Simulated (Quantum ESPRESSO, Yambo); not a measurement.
# SnS2 (Berndtite-2T): Bethe-Salpeter spectra with Yambo, part 2 of 2

Aim: follow the lowest exciton of SnS2 (Berndtite-2T) as the mesh is refined.

Quantum ESPRESSO 7.5 and Yambo 5.3.0; PBE and many-body steps on it, plane waves. Known limits of the many-body steps: not at the basis limit; no spin-orbit coupling; bindings not settled in the k mesh.

So far. Step 11 (Finite momentum (q 3)): The lowest state lies at 2.465 eV. Step 14 (Empty states on the mesh, 9×9×6 mesh, 34 bands): On this mesh the gap is 1.393 eV.

The database entry behind the starting cell differs from later determinations by our own check (c about 0.5 % short), so it need not match the best structure at ambient conditions.

## (17) Empty states on the mesh, 12×12×6 mesh, 34 bands

This step: Quantum ESPRESSO 7.5; DFT, PBE, plane waves, norm-conserving pseudopotentials.

pw.in reads:

```
&control
  calculation = 'nscf'
  prefix = 'x'
  outdir = 'o'
  pseudo_dir = 'pseudo'
/
&system
  ibrav = 0
  nat = 3
  ntyp = 2
  ecutwfc = 84.0
  nbnd = 34
  force_symmorphic = .true.
/
&electrons
  conv_thr = 1e-9
  electron_maxstep = 80
  diago_full_acc = .true.
  diago_thr_init = 5e-6
/
ATOMIC_SPECIES
  Sn 118.71 Sn.upf
  S 32.06 S.upf
CELL_PARAMETERS angstrom
  3.6390000000 -0.0000000000 0.0000000000
  -1.8195000000 3.1514664444 0.0000000000
  0.0000000000 0.0000000000 5.8680000000
ATOMIC_POSITIONS crystal
  Sn 0.0000000000 0.0000000000 0.0000000000
  S 0.3333333333 0.6666666667 0.2500000000
  S 0.6666666667 0.3333333333 0.7500000000
K_POINTS automatic
  12 12 6 0 0 0
```

On the command line:

```sh
OMP_NUM_THREADS=1 mpirun -n 4 pw.x -nk 4 -in pw.in > pw.out
```

Run time: 34 s. Hardware: 4 MPI ranks of Arm Neoverse V1, shared host; peak memory 0.3 GiB; 2.3 min of CPU time.

This step gave:

```yaml
gap: 1.417 eV
k_of_the_valence_top: 0.0833, 0.0833, 0
k_of_the_conduction_bottom: 0, 0.4167, 0.3333
least_direct_gap: 1.963 eV
k_points_computed: 100
lowest_point_of_the_top_converged_band_above_the_valence_top: 16.11 eV
```

On this mesh the gap is 1.417 eV.

## (18) Conversion and set-up

This step: Yambo 5.3.0; conversion and set-up on PBE, plane waves, norm-conserving pseudopotentials.

On the command line:

```sh
(cd o/x.save; p2y > p2y.log; mv SAVE ../..); yambo > setup.log
```

## (19) k mesh (12×12×6)

This step: Bethe-Salpeter equation on PBE with a scissors shift, plane waves, norm-conserving pseudopotentials.

bse15.in reads:

```
optics
bss
bse
em1s
dipoles
rim_cut
RandQpts= 1000000
RandGvec= 1 RL
Chimod= "HARTREE"
BSKmod= "SEX"
BSEmod= "resonant"
BSSmod= "h"
BSENGexx= 30 Ry
BSENGBlk= 4 Ry
% BSEQptR
 1 | 1 |
%
% BSEBands
 13 | 19 |
%
% BEnRange
 0 | 6 | eV
%
% BDmRange
 0.1 | 0.1 | eV
%
BEnSteps= 121
% BLongDir
 1 | 0 | 0 |
%
% BndsRnXs
 1 | 34 |
%
NGsBlkXs= 4 Ry
% LongDrXs
 1 | 1 | 1 |
%
% KfnQP_E
 0.951 | 1.0 | 1.0 |
%
BSHayTrs= -0.02
```

On the command line:

```sh
OMP_NUM_THREADS=1 mpirun -n 4 yambo -F bse15.in -J bse15 -C bse15 > bse15.log
```

Numbers from this step:

| Quantity | Value |
| --- | --- |
| transitions in the window | 8640 |
| direct gap of the transition levels | 2.914 eV |

The ε₂ has structure finer than the step of the table below, so its rows give means over 0.2 eV, whole bins alone (the curve runs from 0 to 6 eV). Peaks (eV: height): BSE 4.50: 22.9, 5.55: 15.1; no electron-hole interaction 5.00: 14.3, 5.60: 14.5.

Field along x; broadening 0.1 eV; transition window only. Limits: finite bands, cutoff and mesh; no spin-orbit coupling; exciton not shown settled in the k mesh. ε₂ against photon energy; means over each step:

| photon energy (eV) | BSE | no electron-hole interaction |
| --- | --- | --- |
| 0.2 | 0.0649 | 0.0493 |
| 0.4 | 0.0717 | 0.0537 |
| 0.6 | 0.0796 | 0.0589 |
| 0.8 | 0.0890 | 0.0648 |
| 1.0 | 0.100 | 0.0719 |
| 1.2 | 0.114 | 0.0803 |
| 1.4 | 0.132 | 0.0904 |
| 1.6 | 0.154 | 0.103 |
| 1.8 | 0.184 | 0.119 |
| 2.0 | 0.225 | 0.140 |
| 2.2 | 0.289 | 0.169 |
| 2.4 | 0.405 | 0.214 |
| 2.6 | 0.732 | 0.299 |
| 2.8 | 1.64 | 0.569 |
| 3.0 | 2.68 | 1.13 |
| 3.2 | 3.70 | 1.72 |
| 3.4 | 5.51 | 2.55 |
| 3.6 | 6.20 | 3.53 |
| 3.8 | 7.47 | 4.15 |
| 4.0 | 8.13 | 4.90 |
| 4.2 | 13.4 | 4.56 |
| 4.4 | 19.1 | 5.61 |
| 4.6 | 19.6 | 7.18 |
| 4.8 | 14.8 | 10.9 |
| 5.0 | 11.3 | 13.6 |
| 5.2 | 10.6 | 12.1 |
| 5.4 | 12.6 | 12.7 |
| 5.6 | 13.3 | 14.0 |
| 5.8 | 8.59 | 13.7 |

The window of bands is narrower than in the first exciton run, so this row is not like for like with it.

The program warns that the window of bands cuts a degenerate level, which breaks the symmetry of states and spectrum.

## (20) The runs together

| run | mesh | transitions | broadening (eV) | direct gap (eV) | lowest state (eV) | binding (eV) | mesh cell's term (eV) | tallest peak (eV) | height |
| --- | --- | --- | --- | --- | --- | --- | --- | --- | --- |
| excitons | 6×6×4 | 2880 | 0.1 | 2.897 | 2.551 | 0.346 | 0.253 | 4.50 | 40.9 |
| levels from G0W0 | 6×6×4 | 2880 | 0.1 | 2.897 | 2.555 | 0.342 | 0.253 | 4.55 | 33.4 |
| triplet (no exchange term) | 6×6×4 | 2880 | 0.1 | 2.897 | 2.507 | 0.390 | 0.253 | - | - |
| field along z | 6×6×4 | 2880 | 0.1 | 2.897 | - | - | - | 2.95 | 7.74 |
| beyond Tamm-Dancoff | 6×6×4 | 2160 | 0.1 | 2.897 | 2.552 | 0.345 | 0.253 | 4.50 | 37.8 |
| finite momentum (q 2) | 6×6×4 | 2880 | 0.1 | - | 2.453 | - | - | 3.45 | 6.04 |
| finite momentum (q 3) | 6×6×4 | 2880 | 0.1 | - | 2.465 | - | - | 4.15 | 2.35 |
| RPA with local fields (no direct term) | 6×6×4 | 2880 | 0.1 | 2.897 | - | - | - | 5.00 | 17.9 |
| k mesh (9×9×6) | 9×9×6 | 7290 | 0.1 | 2.908 | - | - | - | 4.50 | 26.6 |
| k mesh (12×12×6) | 12×12×6 | 8640 | 0.1 | 2.914 | - | - | - | 4.50 | 22.9 |

## (21) Results

```json
{
 "excitons": "lowest state 2.551 eV (not settled in the k mesh)",
 "levels from G0W0": "lowest state 2.555 eV (not settled in the k mesh)",
 "triplet (no exchange term)": "lowest state 2.507 eV (not settled in the k mesh)",
 "field along z": "tallest peak 3.0 eV",
 "beyond Tamm-Dancoff": "lowest state 2.552 eV (not settled in the k mesh)",
 "finite momentum (q 2)": "lowest state 2.453 eV (not settled in the k mesh)",
 "finite momentum (q 3)": "lowest state 2.465 eV (not settled in the k mesh)",
 "RPA with local fields (no direct term)": "tallest peak 5.0 eV",
 "k mesh (9×9×6)": "tallest peak 4.5 eV",
 "k mesh (12×12×6)": "tallest peak 4.5 eV"
}
```

In words: On the 6×6×4 mesh the lowest exciton lies at 2.551 eV, 0.346 eV below the direct gap; one cell of the mesh carries a screened Coulomb term of 0.25 eV by a cubic estimate, rough for this lattice, so this binding is not shown settled. That state is dark or weak; the first strong one lies at 2.696 eV. Bindings below are those of the lowest state. Levels from G0W0, against «excitons (6×6×4)»: the lowest state stays within 0.01 eV (keys changed: KfnQP_E, BEnSteps and BEnRange). Triplet (no exchange term), against «excitons (6×6×4)»: the lowest state moves by −0.044 eV (keys changed: BSENGexx, BEnSteps and BEnRange). Triplets are dark. Field along z, against «excitons (6×6×4)»: the tallest peak goes from 4.50 eV to 2.95 eV (keys changed: BSSmod, BLongDir and BSHayTrs). Beyond Tamm-Dancoff, against «excitons (6×6×4)»: the lowest state stays within 0.01 eV (keys changed: BSEBands, BSEmod, BEnSteps, BEnRange and the band window). Finite momentum (q 2), against «excitons (6×6×4)»: the lowest state moves by −0.099 eV (keys changed: BSEQptR, BEnSteps and BEnRange). Finite momentum (q 3), against «excitons (6×6×4)»: the lowest state moves by −0.087 eV (keys changed: BSEQptR, BEnSteps and BEnRange). RPA with local fields (no direct term), against «excitons (6×6×4)»: the tallest peak goes from 4.50 eV to 5.00 eV (keys changed: BSKmod, BSSmod and BSHayTrs). k mesh (9×9×6), against «excitons (6×6×4)»: the tallest peak stays (keys changed: BndsRnXs, NGsBlkXs, BSEBands, BSENGBlk, BSSmod, BEnSteps, BSHayTrs, BEnRange, the mesh and the band window). k mesh (12×12×6), against «k mesh (9×9×6)»: the tallest peak stays (keys changed: BSEBands, the mesh and the band window). A rigid shift treats all transitions alike. In the G0W0 table the openings from the upper filled bands to the empty bands at the same k run from +0.76 to +1.40 eV (median +1.10), where the shift is +0.95 eV, so peaks stand off by such differences. Lines within a few meV of each other can be one level split by numerical noise, or distinct levels. Screening is static and electronic alone, and only transitions inside the band window count. The many-body steps are scalar-relativistic: spin-orbit coupling is not in them.

[Paths, hosts, dates, memory and timing lines, banners, echoed tables and standing remarks are left out of the program output.]

[Logs are printed without paths, hosts, clocks, repeated set-up lines and the standing remarks that a program may print on its own settings, such as how far it seeks lower states.]

[Runs of the session that timed out or met a known fault of the program may be left out.]

[Hosts, paths, dates, database ids (printed as entryN), source tags and the programs' standing remarks are cut or masked in the printed files.]
